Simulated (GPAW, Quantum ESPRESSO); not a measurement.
## NiS (P6_3mc): the Ni L₃ absorption edge

What does one-electron theory with a core hole give for the Ni L₃ edge of NiS (P6_3mc)?

Program: GPAW 26.7.0. Level of theory: X-ray absorption from dipole matrix elements to empty bands, plane-wave PAW PBE. Results are calculated unless marked as measured.

Most raw output is cut from this account.

### Step 1. The starting structure

It takes space group P6_3mc (No. 186, hexagonal). Conventional cell: a = 3.446 Å, b = 3.446 Å, c = 5.405 Å, α = 90.00°, β = 90.00°, γ = 120.00°. Nearest to Ni lie 6 S at 2.33 to 2.48 Å. Nearest to S lie 6 Ni at 2.33 to 2.48 Å. Farther neighbours and most contacts between anions are not listed.

As a file:

```xyz
4
Lattice="3.4456 0.0000 0.0000 -1.7228 2.9840 0.0000 0.0000 0.0000 5.4050" Properties=species:S:1:pos:R:3 pbc="T T T"
Ni    0.0000    0.0000    2.7025
Ni    0.0000    0.0000    0.0000
S     1.7228    0.9947    4.1889
S     0.0000    1.9893    1.4864
```

### Step 2. Ground state of the crystal

A plain self-consistent run shows whether there is a gap and which moments survive; both decide the set-up of the core-hole run.

Contents of scf.py:

```python
import numpy as np
from ase import Atoms
from ase.parallel import parprint, paropen
from gpaw import GPAW, PW, FermiDirac, Mixer, MixerDif, setup_paths
from gpaw.test import gen
setup_paths.insert(0, '.')
gen('Ni', name='nch2p', xcname='PBE', corehole=(2, 1, 0), write_xml=True)
from gpaw.mpi import world
world.barrier()

atoms = Atoms('Ni2S2',
    cell=[[3.4456, 0, 0],
     [-1.7228, 2.98397713, 0],
     [0, 0, 5.405]],
    scaled_positions=[[0, 0, 0.5],
     [0, 0, 0],
     [0.66666667, 0.33333333, 0.775],
     [0.33333333, 0.66666667, 0.275]],
    magmoms=[2.0, -2.0, 0.0, 0.0],
    pbc=True)
atoms.calc = calc = GPAW(legacy_gpaw=True, mode=PW(500, force_complex_dtype=True), xc='PBE', setups={0: 'nch2p'},
    kpts={'size': (8, 8, 5), 'gamma': True}, occupations=FermiDirac(0.05),
    charge=0, mixer=MixerDif(0.05, 8, 50), maxiter=150,
    convergence={'density': 0.0001, 'eigenstates': 1e-6}, txt='scf.txt')
energy = atoms.get_potential_energy() + calc.get_reference_energy()
ef = calc.get_fermi_level()
out = dict(energy=energy, fermi=ef, forces=atoms.get_forces().tolist(), magmoms=atoms.get_magnetic_moments().tolist())
parprint(f'all-electron energy {energy:.4f} eV, Fermi level {ef:.4f} eV')
ev = np.array([[calc.get_eigenvalues(k, s) for k in range(len(calc.get_ibz_k_points()))] for s in range(calc.get_number_of_spins())])
out['homo'], out['lumo'], out['counts'] = ev[ev < ef].max(), ev[ev > ef].min(), sorted(set((ev < ef).sum((0, 2)).tolist()))
out['filled'] = (ev[:, 0] < ef).sum(1).tolist()
import json
with paropen('out.json', 'w') as f:
    json.dump(out, f)
```

Started as:

```sh
> OMP_NUM_THREADS=1 mpirun -n 4 gpaw python scf.py
```

The mesh shows no gap, so the system is treated as a metal and the core electron is put at the Fermi level (neutral cell).

### Step 3. Supercell without a hole, the energy reference

The photon energy needs a difference of total energies, so the cell and mesh of the coming hole run are first run without a hole.

Edit scf.py of step 2 so:

```diff
@@ -10,14 +10,22 @@
 
-atoms = Atoms('Ni2S2',
-    cell=[[3.4456, 0, 0],
-     [-1.7228, 2.98397713, 0],
-     [0, 0, 5.405]],
-    scaled_positions=[[0, 0, 0.5],
+atoms = Atoms('Ni6S6',
+    cell=[[-5.1684, 2.98397713, 0],
+     [-5.1684, -2.98397713, 0],
+     [3.4456, 0, 5.405]],
+    scaled_positions=[[0.16666667, 0.16666667, 0.5],
+     [0.5, 0.5, 0.5],
+     [0.83333333, 0.83333333, 0.5],
      [0, 0, 0],
-     [0.66666667, 0.33333333, 0.775],
-     [0.33333333, 0.66666667, 0.275]],
-    magmoms=[2.0, -2.0, 0.0, 0.0],
+     [0.33333333, 0.33333333, 0],
+     [0.66666667, 0.66666667, 0],
+     [0.25833333, 0.925, 0.775],
+     [0.59166667, 0.25833333, 0.775],
+     [0.925, 0.59166667, 0.775],
+     [0.425, 0.75833333, 0.275],
+     [0.75833333, 0.09166667, 0.275],
+     [0.09166667, 0.425, 0.275]],
+    magmoms=[2.0, 2.0, 2.0, -2.0, -2.0, -2.0, 0.0, 0.0, 0.0, 0.0, 0.0, 0.0],
     pbc=True)
 atoms.calc = calc = GPAW(legacy_gpaw=True, mode=PW(500, force_complex_dtype=True), xc='PBE', setups={0: 'nch2p'},
-    kpts={'size': (8, 8, 5), 'gamma': True}, occupations=FermiDirac(0.05),
+    kpts={'size': (4, 4, 4), 'gamma': True}, occupations=FermiDirac(0.1),
     charge=0, mixer=MixerDif(0.05, 8, 50), maxiter=150,
```

Reference energy: -313424.613 eV with the cores included.

### Step 4. Spectrum with XCH, Ni atom 1

The holes are 6.0 Å apart. In GPAW the data set carries the hole's charge, so charge=0 means a charged cell and charge=-1 a neutral one. The excited electron is kept in the cell, where it fills the lowest empty states and screens the hole. After the field has converged, empty bands are computed with the density fixed and the dipole matrix elements are summed.

The absorber has 3 S at 2.33 Å and 3 S at 2.48 Å (distorted octahedral, site symmetry 3m).

Contents of xas.py:

```python
import numpy as np
from ase import Atoms
from ase.parallel import parprint, paropen
from gpaw import GPAW, PW, FermiDirac, Mixer, MixerDif, setup_paths
from gpaw.test import gen
setup_paths.insert(0, '.')
gen('Ni', name='fch2p', xcname='PBE', corehole=(2, 1, 1), write_xml=True)
from gpaw.mpi import world
world.barrier()

atoms = Atoms('Ni6S6',
    cell=[[-5.1684, 2.98397713, 0],
     [-5.1684, -2.98397713, 0],
     [3.4456, 0, 5.405]],
    scaled_positions=[[0.16666667, 0.16666667, 0.5],
     [0.5, 0.5, 0.5],
     [0.83333333, 0.83333333, 0.5],
     [0, 0, 0],
     [0.33333333, 0.33333333, 0],
     [0.66666667, 0.66666667, 0],
     [0.25833333, 0.925, 0.775],
     [0.59166667, 0.25833333, 0.775],
     [0.925, 0.59166667, 0.775],
     [0.425, 0.75833333, 0.275],
     [0.75833333, 0.09166667, 0.275],
     [0.09166667, 0.425, 0.275]],
    magmoms=[2.0, 2.0, 2.0, -2.0, -2.0, -2.0, 0.0, 0.0, 0.0, 0.0, 0.0, 0.0],
    pbc=True)
atoms.calc = calc = GPAW(legacy_gpaw=True, mode=PW(500, force_complex_dtype=True), xc='PBE', setups={0: 'fch2p'},
    kpts={'size': (4, 4, 4), 'gamma': True}, occupations=FermiDirac(0.1),
    charge=-1, mixer=MixerDif(0.05, 8, 50), maxiter=150,
    convergence={'density': 0.0001, 'eigenstates': 1e-6}, txt='scf.txt')
energy = atoms.get_potential_energy() + calc.get_reference_energy()
ef = calc.get_fermi_level()
out = dict(energy=energy, fermi=ef, forces=atoms.get_forces().tolist(), magmoms=atoms.get_magnetic_moments().tolist())
parprint(f'all-electron energy {energy:.4f} eV, Fermi level {ef:.4f} eV')
ev = np.array([[calc.get_eigenvalues(k, s) for k in range(len(calc.get_ibz_k_points()))] for s in range(calc.get_number_of_spins())])
out['homo'], out['lumo'], out['counts'] = ev[ev < ef].max(), ev[ev > ef].min(), sorted(set((ev < ef).sum((0, 2)).tolist()))
out['filled'] = (ev[:, 0] < ef).sum(1).tolist()

from ase.units import Ha
from gpaw.xas import dipole_matrix_elements
nb = int(calc.get_number_of_electrons() / 2) + 132
top, nb = nb, nb + 8 + nb // 12
nscf = calc.fixed_density(kpts={'size': (4, 4, 4), 'gamma': True}, nbands=nb,
    convergence={'bands': top, 'eigenstates': 1e-5}, maxiter=60, txt='nscf.txt')
cell = atoms.cell.array
ops = [cell.T @ U.T @ np.linalg.inv(cell.T) for U in nscf.wfs.kd.symmetry.op_scc]
E = np.arange(-6, 34, 0.1)
fwhm = np.interp(E, [4, 25], [0.9, 3.5])
Y, X, zero, highest = 0, 0, 1e9, 1e9
for spin in range(nscf.get_number_of_spins()):
    wfs = nscf.wfs
    A = dipole_matrix_elements(wfs.setups[0])
    eps = np.zeros((wfs.kd.nibzkpts, nb))
    d = np.zeros((3, A.shape[1], wfs.kd.nibzkpts, nb), complex)
    for kpt in wfs.kpt_u:
        if kpt.s == spin and 0 in kpt.P_ani:
            eps[kpt.k] = kpt.eps_n * Ha
            d[:, :, kpt.k] = (kpt.weight * wfs.nspins / 2) ** 0.5 * np.inner(A, kpt.P_ani[0])
    world.sum(eps)
    world.sum(d)
    T = np.einsum('amkn,bmkn->abkn', d, d.conj()).real
    T = sum(np.einsum('ai,ijkn,bj->abkn', R, T, R) for R in ops) / len(ops)
    empty = eps > ef
    zero, highest = min(zero, eps[empty].min()), min(highest, eps[:, top - 1].min())
    lines = [(eps, T, empty)] if spin == 0 else lines + [(eps, T, empty)]
for eps, T, empty in lines:
    f = np.einsum('aakn->akn', T).reshape(3, -1)
    x = eps.ravel() - zero
    w = np.interp(x, E, fwhm) / 2.35482
    g = np.exp(-0.5 * ((E[:, None] - x) / w) ** 2) / (w * (2 * np.pi) ** 0.5)
    Y = Y + (f * empty.ravel()) @ g.T
    X = X + (f * ~empty.ravel()) @ g.T
out.update(E=E.round(2).tolist(), xas=Y.tolist(), xes=X.tolist(), zero=zero, valid=highest - zero, nk=len(eps), nb=nb)
for i in range(0, len(E), 10):
    parprint(f'{E[i]:7.2f}', *(f'{v:10.3e}' for v in Y[:, i]))
import json
with paropen('out.json', 'w') as f:
    json.dump(out, f)
```

Started as:

```sh
> OMP_NUM_THREADS=1 mpirun -n 4 gpaw python xas.py
```

The Ni L₃ spectrum, Ni atom 1, excited-electron core hole (neutral cell) (energy from the lowest empty level; intensity scaled to a mean of 1 over the first 20 eV; polarised curves are means over the symmetry-equivalent atoms):

| E (eV) | isotropic | ε ⊥ c | ε ∥ c |
| --- | --- | --- | --- |
| -2.0 | 0.00 | 0.00 | 0.00 |
| -1.5 | 0.00 | 0.00 | 0.00 |
| -1.0 | 0.04 | 0.04 | 0.04 |
| -0.5 | 0.68 | 0.70 | 0.66 |
| 0.0 | 2.93 | 3.01 | 2.79 |
| 0.5 | 4.39 | 4.49 | 4.18 |
| 1.0 | 2.93 | 2.99 | 2.82 |
| 1.5 | 0.81 | 0.85 | 0.74 |
| 2.0 | 0.09 | 0.10 | 0.08 |
| 2.5 | 0.04 | 0.05 | 0.03 |
| 3.0 | 0.15 | 0.18 | 0.11 |
| 3.5 | 0.33 | 0.38 | 0.22 |
| 4.0 | 0.50 | 0.55 | 0.38 |
| 4.5 | 0.75 | 0.77 | 0.71 |
| 5.0 | 1.05 | 1.03 | 1.09 |
| 5.5 | 1.04 | 0.99 | 1.15 |
| 6.0 | 1.05 | 0.97 | 1.19 |
| 6.5 | 1.31 | 1.24 | 1.44 |
| 7.0 | 1.51 | 1.47 | 1.60 |
| 7.5 | 1.41 | 1.40 | 1.43 |
| 8.0 | 1.22 | 1.23 | 1.19 |
| 8.5 | 1.08 | 1.10 | 1.05 |
| 9.0 | 0.99 | 1.00 | 0.96 |
| 9.5 | 0.91 | 0.91 | 0.90 |
| 10.0 | 0.84 | 0.84 | 0.86 |
| 10.5 | 0.81 | 0.80 | 0.84 |
| 11.0 | 0.84 | 0.83 | 0.84 |
| 11.5 | 0.87 | 0.87 | 0.86 |
| 12.0 | 0.86 | 0.87 | 0.84 |
| 12.5 | 0.84 | 0.84 | 0.82 |
| 13.0 | 0.81 | 0.82 | 0.80 |
| 13.5 | 0.79 | 0.80 | 0.79 |
| 14.0 | 0.78 | 0.78 | 0.78 |
| 14.5 | 0.76 | 0.76 | 0.76 |
| 15.0 | 0.74 | 0.75 | 0.73 |
| 15.5 | 0.73 | 0.75 | 0.69 |
| 16.0 | 0.73 | 0.76 | 0.66 |
| 16.5 | 0.75 | 0.79 | 0.67 |
| 17.0 | 0.78 | 0.82 | 0.70 |
| 17.5 | 0.83 | 0.86 | 0.77 |
| 18.0 | 0.87 | 0.89 | 0.84 |
| 18.5 | 0.92 | 0.91 | 0.92 |
| 19.0 | 0.95 | 0.93 | 0.99 |
| 19.5 | 0.96 | 0.93 | 1.03 |
| 20.0 | 0.96 | 0.92 | 1.03 |
| 20.5 | 0.93 | 0.90 | 1.00 |
| 21.0 | 0.90 | 0.88 | 0.96 |
| 21.5 | 0.88 | 0.86 | 0.92 |
| 22.0 | 0.87 | 0.85 | 0.90 |
| 22.5 | 0.87 | 0.86 | 0.90 |
| 23.0 | 0.89 | 0.88 | 0.91 |
| 23.5 | 0.91 | 0.90 | 0.92 |
| 24.0 | 0.93 | 0.93 | 0.93 |
| 24.5 | 0.95 | 0.96 | 0.95 |
| 25.0 | 0.98 | 0.98 | 0.97 |
| 25.5 | 1.00 | 1.00 | 0.99 |
| 26.0 | 1.02 | 1.02 | 1.01 |
| 26.5 | 1.02 | 1.02 | 1.03 |
| 27.0 | 1.02 | 1.01 | 1.04 |
| 27.5 | 1.01 | 1.00 | 1.03 |
| 28.0 | 0.99 | 0.97 | 1.01 |
| 28.5 | 0.96 | 0.95 | 0.99 |
| 29.0 | 0.94 | 0.93 | 0.97 |
| 29.5 | 0.93 | 0.92 | 0.95 |
| 30.0 | 0.93 | 0.93 | 0.94 |
| 30.5 | 0.94 | 0.94 | 0.94 |
| 31.0 | 0.95 | 0.96 | 0.94 |
| 31.5 | 0.96 | 0.98 | 0.93 |
| 32.0 | 0.97 | 0.99 | 0.92 |

Main maxima below 30 eV (height): 0.5 eV (4.39), 7.1 eV (1.51), 19.6 eV (0.96) and 26.7 eV (1.02). At an L edge the dipole rule selects empty d (and weakly s) states on the absorber, and the strong line at the onset measures the empty part of its d band. 2p–3d multiplets, which reshape such L edges, aren't in a one-electron spectrum.

The total-energy difference is 855.65 eV. One term is added: −5.77 eV, a third of the tabulated L₂–L₃ splitting, since the scalar-relativistic hole is their mean. The photon energy is then 849.89 eV. The tabulated edge of the element is 852.7 eV. The functional leaves an error of a few eV in such absolute values.

### Step 5. Runs not followed above

These runs aren't followed: redraws of a spectrum that repeat one shown, runs with a planted fault or a state judged unsound, or a program's part that gave no sound spectrum.

| program | step | status | elapsed |
| --- | --- | --- | --- |
| Quantum ESPRESSO | ground state | converged | 34 s |
| Quantum ESPRESSO | no core hole | timeout | 7.2 min |
| Quantum ESPRESSO | supercell ground state | converged | 4.4 min |
| Quantum ESPRESSO | core-hole potential | converged | 0.74 s |
| Quantum ESPRESSO | supercell with XCH | converged | 5.9 min |
| Quantum ESPRESSO | spectrum with XCH | timeout | 7.9 min |
| Quantum ESPRESSO | supercell with XCH | timeout | 3.9 min |

### Step 6. Summary of results

| Quantity | Value |
| --- | --- |
| absorber and edge | Ni L₃, atom 1 of the ground-state input (counted from 1) |
| surroundings | 3 S at 2.33 Å and 3 S at 2.48 Å (distorted octahedral, site symmetry 3m) |
| highest intensity below 24 eV | 0.5 eV above the zero, height 4.39 |
| photon energy of the zero, with the added terms | 849.9 eV (raw 855.7 eV; uncertain by a few eV) |

In words: The Ni L₃ edge of atom 1, with 3 S at 2.33 Å and 3 S at 2.48 Å (distorted octahedral, site symmetry 3m), has its highest intensity of the first 24 eV at 0.5 eV above the zero, near 850 eV in photon energy (uncertain by a few eV), 4.4 times the mean level of the first 20 eV (Gaussian full width 0.9 eV up to 4 eV, rising linearly to 3.5 eV at 25 eV). At the Ni L₃ edge of atom 1 polarisation matters most near 0.4 eV, where the curves differ by 0.3 on this scale. The same cell was also set up in Quantum ESPRESSO; that part failed, was judged unsound or used a data set known to give false states; its runs are listed without their results. 1 further run of this session is left out of this account as redundant. The hole lies in one spin channel, while the script sums the empty states of both and takes the lower zero; where the two channels are split, this blurs and shifts the curve. One-electron theory leaves out the 2p–3d multiplets that shape measured L edges of 3d elements, and the L₂ edge isn't added. The unit cell's mesh shows no gap over 0.35 eV. That is right for a metallic compound; for a small-gap or correlated insulator it would be the fault of the functional or of the assumed magnetic order, and the hole would be screened too well. The starting moments shrank to 0.15 μB or less, so this is hardly a magnetic state. The holes are only 6.0 Å apart, so the shape is probably not converged with cell size; no larger cell was run here. The mesh is coarse (0.32 Å⁻¹ between points), so small maxima may be mesh ripples. The structure is a published determination, not relaxed.

[Logs are printed without paths, hosts, clocks, repeated set-up lines and the standing remarks that a program may print on its own settings, such as how far it seeks lower states.]

[Hosts, paths, dates, database ids (printed as entryN), source tags and the programs' standing remarks are cut or masked in the printed files.]

[Lists of maxima count a maximum above −3 eV only where it reaches 4 % of the highest in the window and stands out from its surroundings by 2 % of it (1.5 % where it reaches 55 %); shoulders and weaker maxima are passed over, and of the rest the first, up to two pre-edge ones and the few strongest are named.]

[This study's Quantum ESPRESSO runs used version 7.5.]
